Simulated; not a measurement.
# One crystal, many levels of theory: WSe2 (layers cut from the bulk crystal)

Aim: the gap of WSe2 (layers cut from the bulk crystal) at several levels of theory on one structure, with the time that each takes.

Calculated with an electronic-structure code; density functionals, hybrids and G0W0, plane waves, PAW.

### Step 1. The starting structure

The cell holds 3 atoms: 2 Se and 1 W. Cell: a = 3.240 Å, b = 3.240 Å, c = 29.900 Å, α = 90.0°, β = 90.0°, γ = 120.0°. It derives from WSe2. Vacuum lies along c.

The structure was relaxed with PBEsol-D3(BJ). In the band run's own cell and settings the largest force is 0.07 eV/Å. The runs that relaxed it are not among those shown. Spin-orbit coupling is left out unless a step names it. The Coulomb interaction is cut off across the vacuum.

The logs state that the PAW files were generated under PBE.

### Step 2. PBEsol on the 6×6×1 mesh

Levels along a band path and on the mesh show where this functional puts the band edges.

This step: DFT, PBEsol, plane waves, PAW; PAW set soft_1.

Input file input.yaml:

```yaml
crystal:
  lattice:
    - [3.2404767544, 0.0, 0.0]
    - [-1.6202383772, 2.8063351897, 0.0]
    - [0.0, 0.0, 29.9]
  atoms:
    - { symbol: Se, position: [0.3333333333, 0.6666666667, 0.4437964158] }
    - { symbol: W, position: [0.6666666667, 0.3333333333, 0.5] }
    - { symbol: Se, position: [0.3333333333, 0.6666666667, 0.5562035842] }
  periodic: [true, true, false]
kpoints:
  mp_grid: { grid: [6, 6, 1] }
  band_path:
    path:
      - [0, 0, 0]
      - [0.5, 0, 0]
      - [0.3333333333333, 0.3333333333333, 0]
      - [0, 0, 0]
    npoints: 10
hamiltonian:
  xc: pbesol
  pseudopotentials: { kind: paw, paw: { folder: soft_1 }, xc_functional: pbe }
scf:
  occupations: { method: fermi_dirac, width: 0.02 }
  n_extra_bands: 5
output:
  eigenvalues: true
  forces: true
  stress: true
  write_density: true
  write_potential: true
  elf: true
  volumetric_format: npy
```

Launch:

```
dft run input.yaml --threads 2 --pin off --max-ram 92160MiB --backend cuda --events-out ev --progress --plain --runs-dir out --devices 1 --max-vram 13GiB
```

Numbers of over 12 decimals in the logs are rounded to 6 here.

Output:

```text
scf.n_extra_bands = 5 over 23 filled bands (N_el = 46.0): the run solves 28 bands
GPUs: using 1 of 1 available (devices: 1).
Engine: dft, x86_64-unknown-linux-gnu
Pseudopotentials: kind: paw
Pseudopotential: Se, paw, valence charge 16, recommended cutoff 420 eV (normal), soft_1/Se.paw
Pseudopotential: W, paw, valence charge 14, recommended cutoff 420 eV (normal), soft_1/W.paw
Functional definition: PBEsol
  exchange = pbesol_x
  correlation = pbesol_c
device memory: the entry about to start is reckoned to put 2.8 GiB on a device that reports 37.4 GiB free (of which the cap on the GPU budget leaves the run 13.0 GiB)
GPU FFT provider: cuFFT
GPU libraries: cuBLAS 13.8.2, cuFFT 12.4.0, cuSOLVER 12.3.4
Crystal: 3 atoms, lattice volume = 271.907 Å³
Basis set: ecut = 420 eV, 5415 PW (Γ), exchange–correlation on 48×48×400 points (8 copies of the dense FFT grid, shifted against one another)
Bands: 28, of which v1, the nominal top of the filled ones, is band 23 counted from 1 (22 counted from 0)
Symmetry: 12 space group operations
Space group: P-6m2 (ITA 187), of the structure as read, at distance tolerance 6.5e-5 Å
k-points: 7 of 36 (time reversal used)
Non-local potential: Se, projectors of the file, l = 0: 2, l = 1: 2, l = 2: 3, l = 3: 1
Non-local potential: W, projectors of the file, l = 0: 3, l = 1: 2, l = 2: 2, l = 3: 1
PAW form: soft (Blöchl's): semilocal exchange-correlation on the pseudo side does not see the compensation charge
PAW frozen core: Se, regenerated for the run's functional, and the local potential with it (the file was generated under x = pbe(κ = 0.804, μ = 0.219515), c = pbe(β = 0.066725))
PAW frozen core: W, regenerated for the run's functional, and the local potential with it (the file was generated under x = pbe(κ = 0.804, μ = 0.219515), c = pbe(β = 0.066725))
PAW one-centre angular grid: Se, 590 points (default); XC on 64 Gauss nodes
PAW one-centre angular grid: W, 590 points (default); XC on 64 Gauss nodes
Initial density: superposition of atomic densities (neutral atoms: chi_scale 0, normalization atom)
Initial wavefunctions: pseudopotential atomic-orbital guess
GPU buffer pool allocated for 115200 grid points (all kernels)
GPU transforms: local potential and band sums: pruned to the plane-wave sphere, on 24×24×200
Functional: x = pbesol(κ = 0.804, μ = 0.123457), c = pbesol(β = 0.046)
iter 1 solved again at ethr=2.98e-3 eV; its pass at ethr=3.10e-3 eV (dr2=1.37e0 eV) is discarded
SCF iter   1: F=—  HF=-21108.131102 eV  |F-HF|=—  |Δ(HF+E_count)|=         —  Δρ=1.60e-2  dr2=1.35e0  ethr=2.98e-3  ⟨swp⟩=1.7  Hψ=1717  notcnv=0
preconditioner: auto → Resta (q_TF=auto, 2.029 Å⁻¹)  ε∞=2.1  [insulator: Δε(μ)=1.711 eV  Ē_g=9.213 eV  σ=0.020 eV  W_gap=1.00  n_scr=18 (ndim 8)  ℏωp=9.6 eV  f_vac=0.757  D(μ)=0.00/eV (n_scr^D=0)  ε∞_Penn≈2.1  vacuum switching on, ρ_ref=6.2e-3 e/Å³]
SCF iter   2: F=—  HF=-21107.814931 eV  |F-HF|=—  |Δ(HF+E_count)|=   3.16e-1  Δρ=9.62e-3  dr2=3.12e-1  ethr=2.94e-3  ⟨swp⟩=3.4  Hψ=456  notcnv=0  defer=3
SCF iter   3: F=—  HF=-21107.792559 eV  |F-HF|=—  |Δ(HF+E_count)|=   2.24e-2  Δρ=5.70e-3  dr2=3.02e-1  ethr=6.78e-4  ⟨swp⟩=4.0  Hψ=419  notcnv=0  defer=7
SCF iter   4: F=—  HF=-21107.746747 eV  |F-HF|=—  |Δ(HF+E_count)|=   4.58e-2  Δρ=1.71e-3  dr2=5.42e-3  ethr=6.56e-4  ⟨swp⟩=2.4  Hψ=287  notcnv=0  defer=7
SCF iter   5: F=—  HF=-21107.747936 eV  |F-HF|=—  |Δ(HF+E_count)|=   1.19e-3  Δρ=3.71e-4  dr2=5.44e-4  ethr=1.18e-5  ⟨swp⟩=3.1  Hψ=444  notcnv=0  defer=7
SCF iter   6: F=—  HF=-21107.747927 eV  |F-HF|=—  |Δ(HF+E_count)|=   9.81e-6  Δρ=1.22e-4  dr2=7.98e-5  ethr=1.18e-6  ⟨swp⟩=3.1  Hψ=423  notcnv=0  defer=7
SCF iter   7: F=—  HF=-21107.748081 eV  |F-HF|=—  |Δ(HF+E_count)|=   1.54e-4  Δρ=4.33e-5  dr2=1.31e-5  ethr=1.74e-7  ⟨swp⟩=3.0  Hψ=381  notcnv=0  defer=7
SCF iter   8: F=—  HF=-21107.748081 eV  |F-HF|=—  |Δ(HF+E_count)|=   4.53e-8  Δρ=1.71e-5  dr2=1.73e-6  ethr=2.86e-8  ⟨swp⟩=2.6  Hψ=272  notcnv=0  defer=7
SCF iter   9: F=-21107.748081 eV  HF=-21107.748081 eV  |F-HF|=3.71e-8  |Δ(HF+E_count)|=   6.71e-8  Δρ=2.04e-6  dr2=1.11e-8  ethr=2.17e-10  ⟨swp⟩=24.7  Hψ=2425  notcnv=0
SCF 1 converged in 9 iterations: F = -21107.748081 eV  dr2 = 1.11e-8
[...]
device memory: the entry about to start is reckoned to put 2.4 GiB on a device that reports 37.7 GiB free (of which the cap on the GPU budget leaves the run 13.0 GiB)
NSCF: frozen V_eff on 31 k-points, pencils in batches of 32, up to order 124
WARN: The input density's exchange-correlation potential varies sharply where the density is thin. Do not read a vacuum level from v_tot or v_xc, or from such a field of the output density. On a cell that repeats whose density bears no net charge and no dipole along the vacuum's axis use v_es (v_loc + v_h of the components); under efield.dipole_correction with no amplitude use v_es + v_field, which holds any external [...]
SCF converged after 9 iterations
Free energy (F): -21107.748081 eV
Harris-Foulkes:  -21107.748081 eV  (|F-HF|=3.71e-8)
Internal energy: -21107.748081 eV  (E = F + TS)
E sigma→0 (E₀):  -21107.748081 eV
Fermi energy:    -4.291881 eV
--- Per-component energies (eV) ---
  E_band       = -1658.343492
  E_kinetic    = 646.483630
  E_local      = -127071.489728  (includes V_loc(G=0)·N_el)
  E_nonlocal   = -727.984883
  E_hartree    = 63225.242643
  E_xc         = -436.337362
  E_vxc        = -413.483709  (∫ρ·V_xc dr)
  E_paw        = -12623.632733  (= ΣΔE_a)
  E_vpaw       = -542.334028  (= ΣTr[D̂ρ^β])
  E_aug_tail   = -0.000590  (compensation charges beyond the density's cutoff)
  E_ewald      = 55877.732181
  E_core_change = 2.238761  (= ΣΔE_core)
  E_smearing   = -0.000000  (= −TS)
  E_closure    = -0.000000  (closes the sum)
  Σ components = -21107.748081   (vs F -21107.748081, Δ=0.00e0)
--- Forces (eV/Å), atoms counted from 1 ---
  atom   1  Se    -0.00000000     0.00000000    -0.06764871
  atom   2  W      0.00000000    -0.00000000     0.00000000
  atom   3  Se    -0.00000000     0.00000000     0.06764871
  max |Σ_I F_I| component: 1.09e-16 eV/Å
--- 2D stress c σ (N/m, compression-positive) ---
        1.592210       0.000000       0.000000
       -0.000000       1.592210       0.000000
        0.000000       0.000000       0.000000
  P = ½ c Tr σ = 1.5922 N/m
--- Band table (eV; the first three rows and the last of 7) ---
  k-point 0: bands = [... 19 lower, -7.3971, -6.2092, -6.2092, -5.6264, -1.9589 (-1.9589°), -1.9589 (-1.9589°), -1.7866, -1.7866, ... 1 higher]
  k-point 1: bands = [... 19 lower, -6.9818, -6.8400, -6.4241, -5.7788, -2.9773, -2.4422, -2.2638, -1.3539, ... 1 higher]
  k-point 2: bands = [... 19 lower, -7.7371, -7.1636, -6.4394, -6.1806, -2.9492, -2.6482, -1.7654, -0.6894, ... 1 higher]
  k-point 6: bands = [... 19 lower, -8.8725, -8.5351, -7.5538, -5.1048, -3.2917, -2.3554, -1.4219, 0.1559, ... 1 higher]
  ° read free of the cell's end (the report's vacuum.weakly_bound_levels)
```

Elapsed: 6 s, on 1 × NVIDIA H100 80GB HBM3 (shared by 6 runs) with 2 threads of AMD EPYC 7R13 (Zen 3), shared host; peak memory 1 GiB; 6.6 s of CPU time.

Numbers from this step:

| Item | Value |
| --- | --- |
| filled bands | 23 |
| gap | 1.648 eV |
| valence top at | K |
| conduction bottom at | k = (0.167, 0.167, 0.000) |
| least direct gap | 1.813 eV |
| cell height | 29.9 Å |
| thickness between outer atoms | 3.361 Å |
| ionisation potential (top face) | 5.105 eV |
| electron affinity (top face) | 3.457 eV |

Over mesh and path the gap is 1.648 eV, from k = (0.333, 0.333, 0.000) to k = (0.167, 0.167, 0.000). The least direct gap found is 1.813 eV, at k = (0.333, 0.333, 0.000). The program's warnings for this run: xc potential rough in thin density.

### Step 3. PBEsol+SOC on the 6×6×1 mesh

This run has two-component orbitals with spin-orbit coupling.

This step: DFT, PBEsol with spin-orbit coupling, plane waves, PAW; PAW set soft_1.

Input file input.yaml:

```yaml
crystal:
  lattice:
    - [3.2404767544, 0.0, 0.0]
    - [-1.6202383772, 2.8063351897, 0.0]
    - [0.0, 0.0, 29.9]
  atoms:
    - { symbol: Se, position: [0.3333333333, 0.6666666667, 0.4437964158] }
    - { symbol: W, position: [0.6666666667, 0.3333333333, 0.5] }
    - { symbol: Se, position: [0.3333333333, 0.6666666667, 0.5562035842] }
  periodic: [true, true, false]
kpoints:
  mp_grid: { grid: [6, 6, 1] }
  band_path:
    path:
      - [0.0, 0.0, 0.0]
      - [0.5, 0.0, 0.0]
      - [0.3333333333, 0.3333333333, 0.0]
      - [0.1666666667, 0.1666666667, 0.0]
    npoints: 1
hamiltonian:
  xc: pbesol
  pseudopotentials: { kind: paw_fr, paw: { folder: soft_1 }, xc_functional: pbe }
scf:
  occupations: { method: fixed }
  n_extra_bands: 10
magnetization:
  noncollinear: true
  spin_orbit: true
output:
  eigenvalues: true
  forces: true
  stress: true
```

Output:

```text
[...]
GPUs: using 1 of 1 available (devices: 1).
[...]
non-collinear run that drives no moment, with spin-orbit: no starting moment large enough to seed its density (crystal.atoms[].spin), no starting occupations that ask for one, no magnetisation constraint and no magnetic field, so the semilocal B_xc is pinned to zero
[...]
GPU FFT provider: cuFFT
GPU libraries: cuBLAS 13.8.2, cuFFT 12.4.0, cuSOLVER 12.3.4
Crystal: 3 atoms, lattice volume = 271.907 Å³
Basis set: ecut = 420 eV, 5415 PW (Γ), exchange–correlation on 48×48×400 points (8 copies of the dense FFT grid, shifted against one another)
Bands: 56, of which v1, the nominal top of the filled ones, is band 46 counted from 1 (45 counted from 0)
Symmetry: 12 space group operations + 12 with time reversal
[...]
k-points: 7 of 36 (time reversal used)
[...]
atom   1  Se    -0.00000000     0.00000000    -0.07817884
  atom   2  W      0.00000000    -0.00000000     0.00000000
  atom   3  Se    -0.00000000     0.00000000     0.07817884
  max |Σ_I F_I| component: 1.10e-16 eV/Å
--- 2D stress c σ (N/m, compression-positive) ---
        1.575893       0.000000       0.000000
        0.000000       1.575893       0.000000
        0.000000       0.000000       0.000000
  P = ½ c Tr σ = 1.5759 N/m
--- Band table (eV; the first three rows and the last of 7) ---
  k-point 0: bands = [... 42 lower, -6.0205, -6.0205, -5.5174, -5.5174, -2.1318, -2.1318, -1.8602 (-1.8602°), -1.8602 (-1.8602°), ... 6 higher]
  k-point 1: bands = [... 42 lower, -6.4004, -6.4004, -5.7181, -5.7181, -2.9788, -2.9788, -2.4270, -2.4270, ... 6 higher]
  k-point 2: bands = [... 42 lower, -6.4839, -6.4839, -6.0899, -6.0899, -2.9950, -2.9950, -2.6020, -2.6020, ... 6 higher]
  k-point 6: bands = [... 42 lower, -7.6023, -7.5248, -5.3100, -4.8681, -3.3487, -3.2925, -2.3170, -2.3140, ... 6 higher]
  ° read free of the cell's end (the report's vacuum.weakly_bound_levels)
[key lines of the parts left out:]
SCF converged after 9 iterations
Magnetization: |M| = 0.0000 μB,  M = (+0.0000, +0.0000, +0.0000) μB
Free energy (F): -21132.193022 eV
Fermi energy:    -4.868096 eV
```

Wall time 7.6 s (1 × NVIDIA H100 80GB HBM3 (shared by 6 runs) with 2 threads); peak memory 1.1 GiB; 7.3 s of CPU time.

This step gave:

* gap: 1.326 eV
* valence top at: K
* conduction bottom at: k = (0.167, 0.167, 0.000)
* least direct gap: 1.519 eV
* cell height: 29.9 Å
* thickness between outer atoms: 3.361 Å
* ionisation potential (top face): 4.868 eV
* electron affinity (top face): 3.542 eV

Over mesh and listed points the gap is 1.326 eV, from k = (0.333, 0.333, 0.000) to k = (0.167, 0.167, 0.000). The least direct gap found is 1.519 eV, at k = (0.333, 0.333, 0.000). PBEsol+SOC against PBEsol: 1.326 − 1.648 = −0.322 eV, with the same mesh, set of files (read in its fully relativistic form for the spin-orbit run) and cutoff, and both edges at the same k points. The spin-orbit run sees mesh and listed points alone, so its gap is an upper bound: the coupling can move an edge off these points, the more so as this crystal has no centre of inversion, and the change over the zone, its sign included where it is small, is not known.

### Step 4. HSE06 on the 6×6×1 mesh

HSE06 mixes in a quarter of exact exchange at short range.

This step: DFT, HSE06, plane waves, PAW; PAW set soft_1.

input.yaml, the sections that differ from step 3:

```yaml
hamiltonian:
  xc: hse06
  pseudopotentials: { kind: paw, paw: { folder: soft_1 } }
scf:
  occupations: { method: fixed }
  n_extra_bands: 5
output:
  eigenvalues: true
# crystal, kpoints: as in step 3
# magnetization: removed
```

Output:

```text
[...]
GPUs: using 1 of 1 available (devices: 1).
[...]
davidson cushion auto → on  (no smearing: the cushion is to keep the highest requested band from converging to the state above it; pin scf.eigensolver.cushion to override)
[...]
GPU FFT provider: cuFFT
GPU libraries: cuBLAS 13.8.2, cuFFT 12.4.0, cuSOLVER 12.3.4
Crystal: 3 atoms, lattice volume = 271.907 Å³
Basis set: ecut = 420 eV, 5415 PW (Γ)
[...]
k-point 0: bands = [... 19 lower, -8.0794, -6.6887, -6.6887, -6.0045, -1.6059, -1.6059, -1.4434, -1.4434, ... 1 higher]
  k-point 1: bands = [... 19 lower, -7.6164, -7.3971, -7.0016, -6.1965, -2.7054, -2.0767, -1.9704, -0.9267, ... 1 higher]
  k-point 2: bands = [... 19 lower, -8.4156, -7.8243, -6.9434, -6.7365, -2.6728, -2.3608, -1.3444, -0.1809, ... 1 higher]
  k-point 6: bands = [... 19 lower, -9.7197, -9.3177, -8.2716, -5.4226, -3.1002, -1.9772, -0.9926, 0.7993, ... 1 higher]
  the weakly bound empty levels are not read free of the cell's end (exact_exchange)
[key lines of the parts left out:]
Free energy (F): -21329.657641 eV
Fermi energy:    -5.422564 eV
```

Wall time 22 s (1 × NVIDIA H100 80GB HBM3 (shared by 6 runs) with 2 threads); peak memory 1.4 GiB; 22 s of CPU time.

Numbers from this step:

| Quantity | Value |
| --- | --- |
| gap | 2.187 eV |
| valence top at | K |
| conduction bottom at | k = (0.167, 0.167, 0.000) |
| least direct gap | 2.322 eV |
| ionisation potential (top face) | 5.423 eV |
| electron affinity (top face) | 3.236 eV |
| exact-exchange fraction | 0.25 |

Over mesh and listed points the gap is 2.187 eV, from k = (0.333, 0.333, 0.000) to k = (0.167, 0.167, 0.000). The least direct gap found is 2.322 eV, at k = (0.333, 0.333, 0.000). HSE06 against PBEsol: 2.187 − 1.648 = +0.539 eV, with the same mesh, files and cutoff, and both edges at the same k points.

(Continued in part 2 of 2.)

[Paths, hosts, dates, memory and timing lines, banners, echoed tables and standing remarks are left out of the program output.]

[Logs are printed without paths, hosts, clocks, repeated set-up lines and the standing remarks that a program may print on its own settings, such as how far it seeks lower states.]

[Runs of the session that timed out or met a known fault of the program may be left out.]

[Cells called generated may have been cut or substituted from an entry of the Crystallography Open Database or the Materials Project.]

[Hosts, paths, dates, database ids (printed as entryN), source tags and the programs' standing remarks are cut or masked in the printed files.]
